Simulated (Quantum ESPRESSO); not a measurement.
## Mn2As: magnetism against biaxial strain

Wanted: the trend of the moments of Mn2As with biaxial strain.

Calculated with Quantum ESPRESSO 7.5; PBE; plane waves with GBRV 1.5 PBE potentials, no spin-orbit coupling.

## 1. The starting structure

Symmetry: P4/nmm, No. 129, tetragonal system. The conventional cell has a = 3.769 Å, b = 3.769 Å, c = 6.278 Å, α = 90.00°, β = 90.00°, γ = 90.00°. Nearest to Mn lie 4 As at 2.51 Å and 8 Mn at 2.67 to 2.80 Å. Nearest to Mn lie 5 As at 2.54 to 2.70 Å and 4 Mn at 2.80 Å. As has 9 Mn at 2.51 to 2.70 Å nearest. Farther neighbours are not listed.

The cell comes from the Crystallography Open Database.

## 2. Biaxial 0.96, ferro ++++

Lengths in the Cartesian xy plane scale by the factor; z is kept. Atoms keep their fractional places. Seeded atoms are those given a starting moment.

Contents of pw.in:

```
&CONTROL
  calculation = 'scf'
  prefix = 'pwscf'
  outdir = './tmp'
  pseudo_dir = './pseudo'
  disk_io = 'nowf'
  tprnfor = .true.
  tstress = .true.
/
&SYSTEM
  ibrav = 0
  nat = 6
  ntyp = 2
  ecutwfc = 40
  ecutrho = 280
  nbnd = 53
  occupations = 'smearing'
  smearing = 'fd'
  degauss = 0.00367493
  nspin = 2
  starting_magnetization(1) = 0.2333
  starting_magnetization(2) = 0
/
&ELECTRONS
  conv_thr = 1.2d-08
  electron_maxstep = 150
  mixing_beta = 0.3
/
ATOMIC_SPECIES
Mn     54.9380 mn_pbe_v1.5.uspp.F.UPF
As     74.9216 as_pbe_v1.uspp.F.UPF
CELL_PARAMETERS bohr
   6.8374826532    0.0000000000    0.0000000000
   0.0000000000    6.8374826532    0.0000000000
   0.0000000000    0.0000000000   11.8637006104
ATOMIC_POSITIONS crystal
Mn      0.0000000000    0.0000000000    0.0000000000
Mn      0.5000000000    0.5000000000    0.0000000000
Mn      0.5000000000    0.0000000000    0.6700000000
Mn      0.0000000000    0.5000000000    0.3300000000
As      0.5000000000    0.0000000000    0.2650000000
As      0.0000000000    0.5000000000    0.7350000000
K_POINTS automatic
8 8 8 0 0 0
```

Command:

```sh
$ OMP_NUM_THREADS=1 mpirun -n 4 pw.x -nk 4 -in pw.in > pw.out
```

The program printed:

```text
Program PWSCF v.7.5 starts

     Message from routine setup:
     using ibrav=0 with symmetry is DISCOURAGED, use correct ibrav instead

     K-points division:     npool     =       4
     Subspace diagonalization in iterative solution of the eigenvalue problem:

     bravais-lattice index     =            0
     lattice parameter (alat)  =       6.8375  a.u.
     unit-cell volume          =     554.6419 (a.u.)^3
     number of atoms/cell      =            6
     number of atomic types    =            2
     number of electrons       =        70.00
     number of Kohn-Sham states=           53
     kinetic-energy cutoff     =      40.0000  Ry
     charge density cutoff     =     280.0000  Ry
     scf convergence threshold =      1.2E-08
     mixing beta               =       0.3000
     number of iterations used =            8  plain     mixing
     Exchange-correlation= SLA  PW   PBE  PBE
                           (   1   4   3   4   0   0   0)

     celldm(1)=   6.837483  celldm(2)=   0.000000  celldm(3)=   0.000000
     celldm(4)=   0.000000  celldm(5)=   0.000000  celldm(6)=   0.000000

     crystal axes: (cart. coord. in units of alat)
               a(1) = (   1.000000   0.000000   0.000000 )
               a(2) = (   0.000000   1.000000   0.000000 )
               a(3) = (   0.000000   0.000000   1.735098 )

     reciprocal axes: (cart. coord. in units 2 pi/alat)
               b(1) = (  1.000000  0.000000  0.000000 )
               b(2) = (  0.000000  1.000000  0.000000 )
               b(3) = (  0.000000  0.000000  0.576336 )

     PseudoPot. # 1 for Mn read from file:
     mn_pbe_v1.5.uspp.F.UPF
     Pseudo is Ultrasoft + core correction, Zval = 15.0

     PseudoPot. # 2 for As read from file:
     as_pbe_v1.uspp.F.UPF
     Pseudo is Ultrasoft + core correction, Zval =  5.0

     atomic species   valence    mass     pseudopotential
     Mn               15.00    54.93800     Mn( 1.00)
     As                5.00    74.92160     As( 1.00)

     Starting magnetic structure
     atomic species   magnetization
     Mn              0.233
     As              0.000

     16 Sym. Ops., with inversion, found ( 8 have fractional translation)

   Cartesian axes

     site n.     atom                  positions (alat units)
         1        Mn     tau(   1) = (   0.0000000   0.0000000   0.0000000  )
         2        Mn     tau(   2) = (   0.5000000   0.5000000   0.0000000  )
         3        Mn     tau(   3) = (   0.5000000   0.0000000   1.1625155  )
         4        Mn     tau(   4) = (   0.0000000   0.5000000   0.5725822  )
         5        As     tau(   5) = (   0.5000000   0.0000000   0.4598009  )
         6        As     tau(   6) = (   0.0000000   0.5000000   1.2752968  )

     number of k points=    75  Fermi-Dirac smearing, width (Ry)=  0.0037
                       cart. coord. in units 2pi/alat
        k(    1) = (   0.0000000   0.0000000   0.0000000), wk =   0.0019531
        k(    2) = (   0.0000000   0.0000000   0.0720421), wk =   0.0039062
        k(    3) = (   0.0000000   0.0000000   0.1440841), wk =   0.0039062
        k(    4) = (   0.0000000   0.0000000   0.2161262), wk =   0.0039062
        k(    5) = (   0.0000000   0.0000000  -0.2881682), wk =   0.0019531
        [... 70 further k-points ...]

     Dense  grid:    43927 G-vectors     FFT dimensions: (  40,  40,  64)

     Smooth grid:    18959 G-vectors     FFT dimensions: (  30,  30,  48)

     Check: negative core charge=   -0.000039
     Generating pointlists ...
     new r_m :   0.2802 (alat units)  1.9159 (a.u.) for type    1
     new r_m :   0.2802 (alat units)  1.9159 (a.u.) for type    2

     Initial potential from superposition of free atoms

     starting charge      67.9992, renormalised to      70.0000
     Starting wfcs are   60 randomized atomic wfcs

     Self-consistent Calculation

     iteration #  1     ecut=    40.00 Ry     beta= 0.30
     Davidson diagonalization with overlap
     ethr =  1.00E-02,  avg # of iterations =  3.3

     total energy              =    -924.23098833 Ry
     estimated scf accuracy    <       4.71723573 Ry

     total magnetization       =     9.10 Bohr mag/cell
     absolute magnetization    =     9.44 Bohr mag/cell

     iteration #  2     ecut=    40.00 Ry     beta= 0.30
     Davidson diagonalization with overlap
     ethr =  6.74E-03,  avg # of iterations =  2.1

     total energy              =    -923.23130482 Ry
     estimated scf accuracy    <      19.62998797 Ry

     total magnetization       =     6.33 Bohr mag/cell
     absolute magnetization    =     6.79 Bohr mag/cell

     [... further iterations left out ...]

     iteration # 15     ecut=    40.00 Ry     beta= 0.30
     Davidson diagonalization with overlap
     ethr =  6.75E-11,  avg # of iterations =  2.7

     total energy              =    -925.43128737 Ry
     estimated scf accuracy    <       0.00000001 Ry

     total magnetization       =    10.13 Bohr mag/cell
     absolute magnetization    =    10.83 Bohr mag/cell

     iteration # 16     ecut=    40.00 Ry     beta= 0.30
     Davidson diagonalization with overlap
     ethr =  1.85E-11,  avg # of iterations =  2.9

     Magnetic moment per site  (integrated on atomic sphere of radius R)
     atom   1 (R=0.280)  charge= 13.3470  magn=  1.9560
     atom   2 (R=0.280)  charge= 13.3470  magn=  1.9560
     atom   3 (R=0.280)  charge= 13.1688  magn=  3.0453
     atom   4 (R=0.280)  charge= 13.1688  magn=  3.0453
     atom   5 (R=0.280)  charge=  2.8069  magn= -0.0927
     atom   6 (R=0.280)  charge=  2.8069  magn= -0.0927

     End of self-consistent calculation

     Number of k-points >= 100: set verbosity='high' to print the bands.

     the Fermi energy is    15.0469 ev

!    total energy              =    -925.43128742 Ry
     estimated scf accuracy    <          3.4E-09 Ry
     smearing contrib. (-TS)   =      -0.00224325 Ry
     internal energy E=F+TS    =    -925.42904417 Ry

     The total energy is F=E-TS. E is the sum of the following terms:
     one-electron contribution =    -486.29291922 Ry
     hartree contribution      =     278.56887899 Ry
     xc contribution           =    -170.11021290 Ry
     ewald contribution        =    -547.59479104 Ry

     total magnetization       =    10.13 Bohr mag/cell
     absolute magnetization    =    10.83 Bohr mag/cell

     convergence has been achieved in  16 iterations

     Forces acting on atoms (cartesian axes, Ry/au):

     atom    1 type  1   force =     0.00000000    0.00000000    0.00000000
     atom    2 type  1   force =     0.00000000    0.00000000   -0.00000000
     atom    3 type  1   force =     0.00000000    0.00000000   -0.03197650
     atom    4 type  1   force =     0.00000000    0.00000000    0.03197650
     atom    5 type  2   force =     0.00000000    0.00000000    0.00633994
     atom    6 type  2   force =     0.00000000    0.00000000   -0.00633994

     Total force =     0.046102     Total SCF correction =     0.000218

     Computing stress (Cartesian axis) and pressure

          total   stress  (Ry/bohr**3)                   (kbar)     P=       24.15
   0.00025140   0.00000000   0.00000000           36.98        0.00        0.00
   0.00000000   0.00025140   0.00000000            0.00       36.98        0.00
   0.00000000   0.00000000  -0.00001024            0.00        0.00       -1.51

=------------------------------------------------------------------------------=
   JOB DONE.
=------------------------------------------------------------------------------=
```

It took 2.3 min on 4 MPI ranks of Arm Neoverse V1, shared host; peak memory 0.72 GiB.

Spin moment in the atom's sphere by atom:

```tsv
atom	spin moment in the atom's sphere (μB)
Mn1	1.96
Mn2	1.96
Mn3	3.05
Mn4	3.05
As5	-0.09
As6	-0.09
```

Numbers from this step:

```
smearing term TS       : 0.03052 eV
pressure               : 2.415 GPa
magnetization          : 10.13 μB
absolute magnetization : 10.83 μB
final state            : ferromagnetic
```

## 3. Biaxial 0.96, antiferro ++--

Contents of pw.in:

```
&CONTROL
  calculation = 'scf'
  prefix = 'pwscf'
  outdir = './tmp'
  pseudo_dir = './pseudo'
  disk_io = 'nowf'
  tprnfor = .true.
  tstress = .true.
/
&SYSTEM
  ibrav = 0
  nat = 6
  ntyp = 3
  ecutwfc = 40
  ecutrho = 280
  nbnd = 46
  occupations = 'smearing'
  smearing = 'fd'
  degauss = 0.00367493
  nspin = 2
  starting_magnetization(1) = 0.2333
  starting_magnetization(2) = -0.2333
  starting_magnetization(3) = 0
/
&ELECTRONS
  conv_thr = 1.2d-08
  electron_maxstep = 150
  mixing_beta = 0.3
/
ATOMIC_SPECIES
Mn1    54.9380 mn_pbe_v1.5.uspp.F.UPF
Mn2    54.9380 mn_pbe_v1.5.uspp.F.UPF
As     74.9216 as_pbe_v1.uspp.F.UPF
CELL_PARAMETERS bohr
   6.8374826532    0.0000000000    0.0000000000
   0.0000000000    6.8374826532    0.0000000000
   0.0000000000    0.0000000000   11.8637006104
ATOMIC_POSITIONS crystal
Mn1     0.0000000000    0.0000000000    0.0000000000
Mn1     0.5000000000    0.5000000000    0.0000000000
Mn2     0.5000000000    0.0000000000    0.6700000000
Mn2     0.0000000000    0.5000000000    0.3300000000
As      0.5000000000    0.0000000000    0.2650000000
As      0.0000000000    0.5000000000    0.7350000000
K_POINTS automatic
8 8 8 0 0 0
```

The program printed:

```text
     [... lines left out ...]
Program PWSCF v.7.5 starts
     [... lines left out ...]
     number of atoms/cell      =            6
     [... lines left out ...]
     number of electrons       =        70.00
     number of Kohn-Sham states=           46
     kinetic-energy cutoff     =      40.0000  Ry
     charge density cutoff     =     280.0000  Ry
     scf convergence threshold =      1.2E-08
     [... lines left out ...]
     16 Sym. Ops., with inversion, found ( 8 have fractional translation)
     [... lines left out ...]
     number of k points=    75  Fermi-Dirac smearing, width (Ry)=  0.0037
     [... lines left out ...]
     iteration # 15     ecut=    40.00 Ry     beta= 0.30
     [... lines left out ...]
     Magnetic moment per site  (integrated on atomic sphere of radius R)
     atom   1 (R=0.280)  charge= 13.3423  magn=  1.9592
     atom   2 (R=0.280)  charge= 13.3423  magn=  1.9592
     atom   3 (R=0.290)  charge= 13.3182  magn= -3.2244
     atom   4 (R=0.290)  charge= 13.3182  magn= -3.2244
     atom   5 (R=0.280)  charge=  2.8247  magn= -0.0094
     atom   6 (R=0.280)  charge=  2.8247  magn= -0.0094
     [... lines left out ...]
     the Fermi energy is    15.0857 ev
!    total energy              =    -925.45257619 Ry
     estimated scf accuracy    <          9.3E-09 Ry
     smearing contrib. (-TS)   =      -0.00228874 Ry
     [... lines left out ...]
     total magnetization       =    -2.63 Bohr mag/cell
     absolute magnetization    =    11.17 Bohr mag/cell
     convergence has been achieved in  15 iterations
     [... lines left out ...]
     Total force =     0.026621     Total SCF correction =     0.000116
     [... lines left out ...]
          total   stress  (Ry/bohr**3)                   (kbar)     P=       33.54
     [... lines left out ...]
```

Elapsed: 2.1 min, on 4 MPI ranks; peak memory 0.69 GiB.

Spin moment in the atom's sphere by atom:

```tsv
atom	spin moment in the atom's sphere (μB)
Mn1	1.96
Mn2	1.96
Mn3	-3.22
Mn4	-3.22
As5	-0.01
As6	-0.01
```

Numbers from this step:

| Property | Result |
| --- | --- |
| smearing term TS | 0.03114 eV |
| pressure | 3.354 GPa |
| magnetization | -2.631 μB |
| absolute magnetization | 11.17 μB |
| final state | ferrimagnetic |

## 4. Biaxial 0.96, no spin polarisation

Contents of pw.in:

```
&CONTROL
  calculation = 'scf'
  prefix = 'pwscf'
  outdir = './tmp'
  pseudo_dir = './pseudo'
  disk_io = 'nowf'
  tprnfor = .true.
  tstress = .true.
/
&SYSTEM
  ibrav = 0
  nat = 6
  ntyp = 2
  ecutwfc = 40
  ecutrho = 280
  nbnd = 46
  occupations = 'smearing'
  smearing = 'fd'
  degauss = 0.00367493
/
&ELECTRONS
  conv_thr = 1.2d-08
  electron_maxstep = 150
  mixing_beta = 0.3
/
ATOMIC_SPECIES
Mn     54.9380 mn_pbe_v1.5.uspp.F.UPF
As     74.9216 as_pbe_v1.uspp.F.UPF
CELL_PARAMETERS bohr
   6.8374826532    0.0000000000    0.0000000000
   0.0000000000    6.8374826532    0.0000000000
   0.0000000000    0.0000000000   11.8637006104
ATOMIC_POSITIONS crystal
Mn      0.0000000000    0.0000000000    0.0000000000
Mn      0.5000000000    0.5000000000    0.0000000000
Mn      0.5000000000    0.0000000000    0.6700000000
Mn      0.0000000000    0.5000000000    0.3300000000
As      0.5000000000    0.0000000000    0.2650000000
As      0.0000000000    0.5000000000    0.7350000000
K_POINTS automatic
8 8 8 0 0 0
```

The program printed:

```text
     [... lines left out ...]
Program PWSCF v.7.5 starts
     [... lines left out ...]
     number of atoms/cell      =            6
     [... lines left out ...]
     number of electrons       =        70.00
     number of Kohn-Sham states=           46
     kinetic-energy cutoff     =      40.0000  Ry
     charge density cutoff     =     280.0000  Ry
     scf convergence threshold =      1.2E-08
     [... lines left out ...]
     16 Sym. Ops., with inversion, found ( 8 have fractional translation)
     [... lines left out ...]
     number of k points=    75  Fermi-Dirac smearing, width (Ry)=  0.0037
     [... lines left out ...]
     iteration # 16     ecut=    40.00 Ry     beta= 0.30
     [... lines left out ...]
     the Fermi energy is    14.8498 ev
!    total energy              =    -925.32621613 Ry
     estimated scf accuracy    <          7.8E-09 Ry
     smearing contrib. (-TS)   =      -0.00568232 Ry
     [... lines left out ...]
     convergence has been achieved in  16 iterations
     [... lines left out ...]
     Total force =     0.055981     Total SCF correction =     0.000142
     [... lines left out ...]
          total   stress  (Ry/bohr**3)                   (kbar)     P=     -150.94
     [... lines left out ...]
```

Wall time 59 s (4 MPI ranks); peak memory 0.52 GiB.

This step gave:

```yaml
smearing_term_ts: 0.07731 eV
pressure: -15.09 GPa
final_state: non-magnetic (no spin polarisation)
```

## 5. Biaxial 1.04, ferro ++++

Edit pw.in of step 4 so:

```diff
@@ -15,3 +15,3 @@
   ecutrho = 280
-  nbnd = 46
+  nbnd = 53
   occupations = 'smearing'
@@ -19,2 +19,5 @@
   degauss = 0.00367493
+  nspin = 2
+  starting_magnetization(1) = 0.2333
+  starting_magnetization(2) = 0
 /
@@ -29,4 +32,4 @@
 CELL_PARAMETERS bohr
-   6.8374826532    0.0000000000    0.0000000000
-   0.0000000000    6.8374826532    0.0000000000
+   7.4072728743    0.0000000000    0.0000000000
+   0.0000000000    7.4072728743    0.0000000000
    0.0000000000    0.0000000000   11.8637006104
```

The program printed:

```text
     [... lines left out ...]
Program PWSCF v.7.5 starts
     [... lines left out ...]
     number of atoms/cell      =            6
     [... lines left out ...]
     number of electrons       =        70.00
     number of Kohn-Sham states=           53
     kinetic-energy cutoff     =      40.0000  Ry
     charge density cutoff     =     280.0000  Ry
     scf convergence threshold =      1.2E-08
     [... lines left out ...]
     16 Sym. Ops., with inversion, found ( 8 have fractional translation)
     [... lines left out ...]
     number of k points=    75  Fermi-Dirac smearing, width (Ry)=  0.0037
     [... lines left out ...]
     iteration # 22     ecut=    40.00 Ry     beta= 0.30
     [... lines left out ...]
     Magnetic moment per site  (integrated on atomic sphere of radius R)
     atom   1 (R=0.268)  charge= 13.3541  magn=  2.4010
     atom   2 (R=0.268)  charge= 13.3541  magn=  2.4010
     atom   3 (R=0.268)  charge= 13.2055  magn=  3.5664
     atom   4 (R=0.268)  charge= 13.2055  magn=  3.5664
     atom   5 (R=0.268)  charge=  2.9183  magn= -0.1028
     atom   6 (R=0.268)  charge=  2.9183  magn= -0.1028
     [... lines left out ...]
     the Fermi energy is    12.5179 ev
!    total energy              =    -925.38571537 Ry
     estimated scf accuracy    <          3.8E-10 Ry
     smearing contrib. (-TS)   =      -0.00452026 Ry
     [... lines left out ...]
     total magnetization       =    12.21 Bohr mag/cell
     absolute magnetization    =    12.92 Bohr mag/cell
     convergence has been achieved in  22 iterations
     [... lines left out ...]
     Total force =     0.014798     Total SCF correction =     0.000027
     [... lines left out ...]
          total   stress  (Ry/bohr**3)                   (kbar)     P=      -96.95
     [... lines left out ...]
```

Elapsed: 3.5 min, on 4 MPI ranks; peak memory 0.8 GiB; 14 min of CPU time.

This step gave:

```yaml
smearing_term_ts: 0.06150 eV
pressure: -9.695 GPa
magnetization: 12.21 μB
absolute_magnetization: 12.92 μB
final_state: ferromagnetic
largest_moment: 3.566 μB
```

(Part 1 of 2 ends here.)

[Logs and program files are shortened in this print: banners, set-up blocks, solver, clock and traceback lines can be left out without a mark of their own.]

[Logs are printed without paths, hosts, clocks, repeated set-up lines and the standing remarks that a program may print on its own settings, such as how far it seeks lower states.]

[Hosts, paths, dates, database ids (printed as entryN), source tags and the programs' standing remarks are cut or masked in the printed files.]

[Where a cell is said to come from a database of computed structures, the database is the Materials Project.]
